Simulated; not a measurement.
# Angle-resolved view of the (100) face of CsCl-type VRu (slab V3Ru4), part 4 of 4

Wanted: the bands by layer, the work function or ionisation potential, and valence spectra of the (100) face of CsCl-type VRu (slab V3Ru4).

DFT, PBEsol, plane-wave PAW, default files, scalar-relativistic (the session's first sound run).

So far, work function, upper face (eV): step 3 (relaxing the atoms) 4.28.

### 4. Bands by layer (continued)

Regions along c: top from 13.8 to 19.7 Å, middle from 9.5 to 13.5 Å.

The largest force component on a free atom is 0.111 eV/Å, so the geometry isn't quite at rest for these settings. The starting moments died away, so the state found is non-magnetic. At the Fermi level the DOS is 7.77 states/eV a cell, and on the broadened curves V 3d holds 62 % of the total there.

### 5. Core holes

System of this step: V3Ru4. The cell holds 28 atoms: 16 Ru and 12 V. Its edges and angles: a = 5.980 Å, b = 5.980 Å, c = 22.970 Å, α = 90.0°, β = 90.0°, γ = 90.0°. It derives from VRu. How the cell was made: not stoichiometric; both faces alike. Regions: L1, 4 atoms (4 Ru); L2, 4 atoms (4 V); L3, 4 atoms (4 Ru); mid, 4 atoms (4 V); rest, 12 atoms (8 Ru and 4 V). Vacuum lies along c.

Core levels are what XPS measures. Each chosen atom gets a core hole in a self-consistent pass of its own, in a cell repeated 2×2×1 to part the hole from its images.

input.yaml reads:

```yaml
crystal:
  lattice:
    - [5.98, 0.0, 0.0]
    - [0.0, 5.98, 0.0]
    - [0.0, 0.0, 22.97]
  atoms:
    - { symbol: Ru, position: [0.5, 0.5, 0.6850779856], spin: 1.0 }
    - { symbol: Ru, position: [0.5, 1.0, 0.6850779856], spin: 1.0 }
    - { symbol: Ru, position: [1.0, 0.5, 0.6850779856], spin: 1.0 }
    - { symbol: Ru, position: [1.0, 1.0, 0.6850779856], spin: 1.0 }
    - { symbol: V, position: [0.25, 0.25, 0.6336016825], spin: 2.0 }
    - { symbol: V, position: [0.25, 0.75, 0.6336016825], spin: 2.0 }
    - { symbol: V, position: [0.75, 0.25, 0.6336016825], spin: 2.0 }
    - { symbol: V, position: [0.75, 0.75, 0.6336016825], spin: 2.0 }
    - { symbol: Ru, position: [0.5, 0.5, 0.565084893], spin: 1.0 }
    - { symbol: Ru, position: [0.5, 1.0, 0.565084893], spin: 1.0 }
    - { symbol: Ru, position: [1.0, 0.5, 0.565084893], spin: 1.0 }
    - { symbol: Ru, position: [1.0, 1.0, 0.565084893], spin: 1.0 }
    - { symbol: V, position: [0.25, 0.25, 0.5], spin: 2.0 }
    - { symbol: V, position: [0.25, 0.75, 0.5], spin: 2.0 }
    - { symbol: V, position: [0.75, 0.25, 0.5], spin: 2.0 }
    - { symbol: V, position: [0.75, 0.75, 0.5], spin: 2.0 }
    - { symbol: Ru, position: [0.5, 0.5, 0.434915107], spin: 1.0 }
    - { symbol: Ru, position: [0.5, 1.0, 0.434915107], spin: 1.0 }
    - { symbol: Ru, position: [1.0, 0.5, 0.434915107], spin: 1.0 }
    - { symbol: Ru, position: [1.0, 1.0, 0.434915107], spin: 1.0 }
    - { symbol: V, position: [0.25, 0.25, 0.3663983175], spin: 2.0 }
    - { symbol: V, position: [0.25, 0.75, 0.3663983175], spin: 2.0 }
    - { symbol: V, position: [0.75, 0.25, 0.3663983175], spin: 2.0 }
    - { symbol: V, position: [0.75, 0.75, 0.3663983175], spin: 2.0 }
    - { symbol: Ru, position: [0.5, 0.5, 0.3149220144], spin: 1.0 }
    - { symbol: Ru, position: [0.5, 1.0, 0.3149220144], spin: 1.0 }
    - { symbol: Ru, position: [1.0, 0.5, 0.3149220144], spin: 1.0 }
    - { symbol: Ru, position: [1.0, 1.0, 0.3149220144], spin: 1.0 }
magnetization:
  spin_polarized: true
kpoints:
  mp_grid: { grid: [6, 6, 1] }
scf:
  occupations: { method: fermi_dirac, width: 0.05 }
  n_extra_bands: 8
hamiltonian:
  xc: pbesol
  pseudopotentials: { kind: paw }
output:
  forces: true
  write_potential: true
  volumetric_format: []
  core_levels: { shells: { V: "2p", Ru: "3d" }, counted_from: fermi_level }
```

Launch:

```sh
$ dft run input.yaml --threads 4 --pin off --max-ram 14336MiB --backend cpu --events-out ev --progress --plain --runs-dir out
```

Numbers of over 12 decimals in the logs are rounded to 6 here.

The log of the run:

```text
Error: inconsistent input (scf.n_extra_bands): n_bands = 214 cannot host the net starting moment |Σ_I m_I| = 40.0000 μB: with N_el = 412 the majority spin channel must hold (N_el + |M|)/2 = 226.0000 electrons at no more than one per band — at least 226 bands (214 bands cap the reachable moment at 2·n_bands − N_el = 16.0000 μB); raise scf.n_extra_bands until at least 226 bands are solved (omitted, it auto-derives to 272) or lower the seeds (crystal.atoms[].spin / magnetization.per_species / magnetization.initial_magnetization)
```

It took 0.12 s on 4 threads of Arm Neoverse V1, shared host; peak memory 0.089 GiB.

The run ended with an error.

The program's message: “Error: inconsistent input (scf.n_extra_bands): n_bands = 214 cannot host the net starting moment |Σ_I m_I| = 40.0000 μB: with N_el = 412 the majority spin channel must hold (N_el + |M|)/2 = 226.0000 e …”

### 6. With LDA

This step: DFT, LDA, plane-wave PAW, default files, scalar-relativistic.

System of this step: V3Ru4. The cell holds 7 atoms: 4 Ru and 3 V. Cell: a = 2.990 Å, b = 2.990 Å, c = 22.970 Å, α = 90.0°, β = 90.0°, γ = 90.0°. It derives from VRu. How the cell was made: not stoichiometric; both faces alike. Regions: L1, 1 atom (1 Ru); L2, 1 atom (1 V); L3, 1 atom (1 Ru); mid, 1 atom (1 V); rest, 3 atoms (2 Ru and 1 V). Vacuum lies along c.

The run is repeated with LDA on the same cell, to see how much the levels hang on the functional.

input.yaml reads:

```yaml
crystal:
  lattice:
    - [2.99, 0.0, 0.0]
    - [0.0, 2.99, 0.0]
    - [0.0, 0.0, 22.97]
  atoms:
    - { symbol: Ru, position: [1.0, 1.0, 0.6850779856], spin: 1.0 }
    - { symbol: V, position: [0.5, 0.5, 0.6336016825], spin: 2.0 }
    - { symbol: Ru, position: [1.0, 1.0, 0.565084893], spin: 1.0 }
    - { symbol: V, position: [0.5, 0.5, 0.5], spin: 2.0 }
    - { symbol: Ru, position: [1.0, 1.0, 0.434915107], spin: 1.0 }
    - { symbol: V, position: [0.5, 0.5, 0.3663983175], spin: 2.0 }
    - { symbol: Ru, position: [1.0, 1.0, 0.3149220144], spin: 1.0 }
magnetization:
  spin_polarized: true
kpoints:
  mp_grid: { grid: [12, 12, 1] }
scf:
  occupations: { method: fermi_dirac, width: 0.05 }
  n_extra_bands: 8
hamiltonian:
  xc: lda
  pseudopotentials: { kind: paw }
output:
  forces: true
  write_potential: true
  volumetric_format: []
  eigenstates:
    kpoints:
      - [0.5, 0.5, 0.0]
      - [0.475, 0.475, 0.0]
      - [0.45, 0.45, 0.0]
      - [0.425, 0.425, 0.0]
      - [0.4, 0.4, 0.0]
      - [0.375, 0.375, 0.0]
      # [... 40 more points ...]
      - [0.5, 0.42857143, 0.0]
      - [0.5, 0.46428571, 0.0]
    e_range: [-8.0, 4.0]
    unfold:
      supercell_matrix: [[1, 0, 0], [0, 1, 0], [0, 0, 1]]
      layers:
        axis: 3
        edges: [0.140782, 0.400657, 0.414264, 0.585736, 0.599342, 0.859218]
```

The log of the run:

```text
[...]
Crystal: 7 atoms, lattice volume = 205.354 Å³
Basis set: ecut = 420 eV, 3873 PW (Γ)
Bands: 60, of which v1, the nominal top of the filled ones, is band 52 counted from 1 (51 counted from 0)
Symmetry: 16 space group operations
[...]
k-points: 28 of 144
[...]
Starting moments: Σ|m| = 10 μB on 7 of 7 sites
[...]
SCF iter   1: F=—  HF=-31619.312055 eV  |F-HF|=—  |Δ(HF+E_count)|=         —  Δρ=8.70e-2 (↑8.70e-2 ↓6.00e-2)  dr2=3.77e1  dr2_m=7.04e0  M=0.597 μB ∫|m|=1.592 μB  β_m=0.30  ethr=3.10e-3  ⟨swp⟩=8.3  Hψ=17216  notcnv=0
[...]
SCF iter  15: F=-31612.935013 eV  HF=-31612.935013 eV  |F-HF|=3.17e-10  |Δ(HF+E_count)|=  1.96e-10  Δρ=2.38e-7 (↑2.27e-7 ↓2.38e-7)  dr2=5.33e-10  dr2_m=9.03e-12  M=-0.000 μB ∫|m|=0.000 μB  ethr=2.33e-12  ⟨swp⟩=8.0  Hψ=24281  notcnv=0
SCF 1 converged in 15 iterations: F = -31612.935013 eV  dr2 = 5.33e-10
[...]
SCF converged after 15 iterations
Magnetization: -0.0000 μB (51.5000 up, 51.5000 down)
Absolute magnetization: 0.0000 μB (∫|ρ↑−ρ↓|, with the PAW one-centre terms)
[...]
Per-site moments (μB) at R_I (Å): [(1.762416422950981e-6, 0.999250), (-3.6318934898141786e-6, 0.999250), (-6.543896739394565e-7, 1.068134), (-5.8352170820233395e-6, 1.068134), (-6.543896739571152e-7, 1.068134), (-3.6318934897041253e-6, 0.999250), (1.762416423103863e-6, 0.999250)]
Free energy (F): -31612.935013 eV
[...]
Internal energy: -31612.869736 eV  (E = F + TS)
E sigma→0 (E₀):  -31612.902375 eV
Entropy (-TS):   -0.065277 eV (-9.325 meV/atom)
Fermi energy:    7.181285 eV
[...]
--- Forces (eV/Å), atoms counted from 1 ---
  atom   1  Ru     0.00000000     0.00000000    -0.53955039
  atom   2  V      0.00000000     0.00000000     0.17372936
  atom   3  Ru     0.00000000     0.00000000    -0.32573500
  atom   4  V      0.00000000    -0.00000000     0.00000000
  atom   5  Ru     0.00000000     0.00000000     0.32573500
  atom   6  V      0.00000000     0.00000000    -0.17372936
  atom   7  Ru     0.00000000     0.00000000     0.53955039
  max |Σ_I F_I| component: 3.16e-29 eV/Å
--- Band table (eV; the first three rows and the last of 56) ---
  k-point 0 ↑: bands = [... 48 lower, 5.8597, 5.8867, 6.3655, 6.5016, 6.5895, 6.6004, 7.1427, 7.1427, ... 4 higher]
  k-point 1 ↑: bands = [... 48 lower, 5.7566, 6.0528, 6.0758, 6.5577, 6.7664, 6.8313, 7.1482, 7.6262, ... 4 higher]
  k-point 2 ↑: bands = [... 48 lower, 5.7501, 5.8473, 6.1552, 6.9128, 7.1611, 7.2052, 7.2473, 7.4758, ... 4 higher]
  k-point 27 ↓: bands = [... 48 lower, 7.0577, 7.4796, 7.5252, 7.6702, 7.6804, 7.9477, 7.9483, 8.1012, ... 4 higher]
```

It took 38 s on 4 threads; peak memory 0.94 GiB; 2.5 min of CPU time.

This step gave:

```yaml
free_energy: -31612.9350 eV
energy_at_zero_smearing: -31612.9024 eV
smearing_term_ts: 0.06528 eV
fermi_energy: 7.181 eV
work_function_upper_face: 4.520 eV
work_function_lower_face: 4.520 eV
```

A(k,E), total, spin up over k along the path and E. Zero: Fermi level.

Ten even steps from '_' (0.1 eV⁻¹) to '@' (9.1 eV⁻¹), each cell a mean:
```
%%######**##**++++++====--==++++++****++====**%%%%####%%%%%%
%%%%##%%%%######**++**++==++******======++++**##%%@@@@@@%%%%
++++--..::--==++****==========******======++++++++**++======
::--++..____......--++======++--....::----::::::--::..::--::
--::::++..______....::==**++::......::==------::::....--::--
..--..--==..::::--==++######++====--==::::--====----==--::..
....--..==****++##%%@@**++**%%##========----====----==--::..
------==::--========--++**++==++******==========----::::----
::::++####++==--====**######******##**++++==....::--====--::
%%%%##%%@@##********==::....--==****==--------::::++##%%%%%%
----::--++##%%**==::..______..--++====++++++**####++==------
======++++######==--::::::::----..--==++++++**@@@@%%**++====
####******####**++==--------::..::::::====++************####
++++++++====--++======------====--==++++++==----==----++++++
::------========**==----------==**++==::....::====++++----::
::------::....::::++++======++++==--::--==++++--::::------::
::::..____..........--======--....::====--::::::..____....::
______________......__......__..............________________
______________......................________________________
________________....__......____..__________________________
__________________....______....____________________________
____________________..........______________________________
```
Columns: k along the path (Å⁻¹) from 0 to 3.59; rows upwards: E (eV) from -7.7 to 0.981.

Peaks of A(k,E) at the labelled points: for each region the eleven nearest the zero at most, each over 6 % of that point's highest, and the highest may be left out; weight and spread sum the levels within three half widths or 0.3 eV, so near peaks share levels. Peaks of the spectral function, the first 40 of 89 rows:

```
point  weight on  E (eV)  A (1/eV)  weight near the peak  rms spread of levels (eV)
    M      total   -5.18     6.282                     6                      0.281
    M      total   -4.82     6.436                     4                      0.178
    M      total   -4.18     17.76                    12                      0.165
    M      total   -3.74     10.74                    10                      0.202
    M      total   -2.82     21.98                    10                      0.014
    M      total   -1.88     9.589                     4                          0
    M      total   -0.86     9.632                     4                          0
    M      total   -0.12     10.91                     6                      0.201
    M      total    0.48     16.28                    14                      0.219
    M      total     0.8     16.46                    16                      0.244
    M        top   -5.18     1.207                 0.816                      0.232
    M        top   -4.82     1.039                  0.69                      0.173
    M        top   -4.16     3.865                 2.789                      0.197
    M        top   -3.72     3.868                  2.22                      0.152
    M        top   -2.82     9.418                 4.348                      0.012
    M        top   -1.88      1.85                 0.688                          0
    M        top   -0.86     2.729                 1.121                          0
    M        top   -0.12     4.403                 1.893                      0.045
    M        top     0.8     6.238                 5.403                      0.202
    M        top    1.06     6.047                   5.2                      0.176
    M     middle    -5.5     4.051                 2.625                      0.162
    M     middle   -5.18     3.457                 3.929                      0.294
    M     middle   -4.82     3.827                 2.338                      0.176
    M     middle   -4.18     8.161                 5.237                      0.114
    M     middle   -4.08       8.1                 5.237                      0.114
    M     middle    -2.8     2.921                 1.198                      0.012
    M     middle   -1.88     5.342                 2.382                          0
    M     middle   -0.86     3.698                 1.554                          0
    M     middle    0.36     10.74                  6.34                      0.092
    Γ      total   -7.62     4.507                     2                          0
    Γ      total   -6.62     4.773                     2                          0
    Γ      total    -5.5     9.837                     8                      0.184
    Γ      total   -4.44     8.615                     4                      0.066
    Γ      total   -3.82     9.459                     4                      0.015
    Γ      total   -2.22     21.08                    12                      0.104
    Γ      total   -1.32     23.06                    10                      0.013
    Γ      total   -0.62     15.28                     8                      0.094
    Γ      total   -0.04     10.85                     6                      0.173
    Γ      total    0.32     7.341                    10                       0.33
    Γ      total     0.7     9.761                     6                      0.175
```

From the Fermi level. The planar mean, electrostatic potential by z:

z (Å), planar mean, electrostatic potential (eV) and a bar from the least value:
```
      0.0        4.5 ##############################
      0.5        4.5 ##############################
      1.0        4.5 ##############################
      1.5        4.5 ##############################
      2.0        4.5 ##############################
      2.5        4.5 ##############################
      3.0        4.5 ##############################
      3.5        4.5 ##############################
      4.0        4.5 ##############################
      4.5        4.5 ##############################
      5.0        4.3 ##############################
      5.5        3.9 #############################
      6.0        2.5 ###########################
      6.5       -3.5 ####################
      7.0      -17.0 ###
      7.5      -18.9 #
      8.0      -12.6 #########
      8.5      -10.0 ############
      9.0       -7.8 ###############
      9.5      -12.2 #########
     10.0      -19.9 
     10.5      -12.2 #########
     11.0       -8.7 ##############
     11.5       -9.5 #############
     12.0       -8.6 ##############
     12.5      -12.8 #########
     13.0      -19.8 
     13.5      -11.5 ##########
     14.0       -7.9 ###############
     14.5      -10.1 ############
     15.0      -13.0 ########
     15.5      -19.2 #
     16.0      -16.3 ####
     16.5       -2.8 #####################
     17.0        2.6 ############################
     17.5        3.9 #############################
     18.0        4.3 ##############################
     18.5        4.5 ##############################
     19.0        4.5 ##############################
     19.5        4.5 ##############################
     20.0        4.5 ##############################
     20.5        4.5 ##############################
     21.0        4.5 ##############################
     21.5        4.5 ##############################
     22.0        4.5 ##############################
     22.5        4.5 ##############################
```

Side by side:

```
                      quantity  this run  base run  difference
work function, upper face (eV)    4.5204    4.2646       0.256
work function, lower face (eV)    4.5204    4.2646       0.256
```

One result that differs is the work function, upper face, 4.52 eV against 4.26 eV.

The starting moments have collapsed: the run ends non-magnetic.

### 7. Outcome

| Item | Value |
| --- | --- |
| work function | 4.26 eV |
| Ru 4d centre of the filled part above −10 eV, from the plotted curve, layer 3 | -3.37 eV |
| Ru 4d centre of the filled part above −10 eV, from the plotted curve, layer 1 | -2.73 eV |
| V 3d centre of the filled part above −10 eV, from the plotted curve, middle | -2.68 eV |

**Reading.** The Fermi level of the (100) face of CsCl-type VRu (slab V3Ru4) lies 4.26 eV below the vacuum. Only the strongest levels a point were stored, too few to count surface states. At 21.2 eV the valence spectrum has its highest listed peaks within 9.15 eV at 1.6 eV (Ru 4d), 2.9 eV (Ru 4d) and 3.6 eV (Ru 4d). At 1486.7 eV the valence spectrum has its highest listed peaks within 9.15 eV at 1.6 eV (Ru 4d), 2.9 eV (Ru 4d) and 3.7 eV (Ru 4d). The shell named is the one with most of the intensity, cross sections included, not always the one with most states there. With LDA, the work function moves from 4.26 to 4.52 eV. Small or evenly spaced maxima in the DOS and spectra can be ripples of the k-mesh or the slab's few quantum-well levels. The slab's own atoms span 8.5 Å, so bulk bands appear as a few quantum-well levels, and states of the two faces can mix.

[Logs are printed without paths, hosts, clocks, repeated set-up lines and the standing remarks that a program may print on its own settings, such as how far it seeks lower states.]

[Hosts, paths, dates, database ids (printed as entryN), source tags and the programs' standing remarks are cut or masked in the printed files.]

[Maps of the electrostatic potential energy from the program leave out the sawtooth potential of an applied field or a dipole correction, so their vacuum need not be flat; work functions include it.]
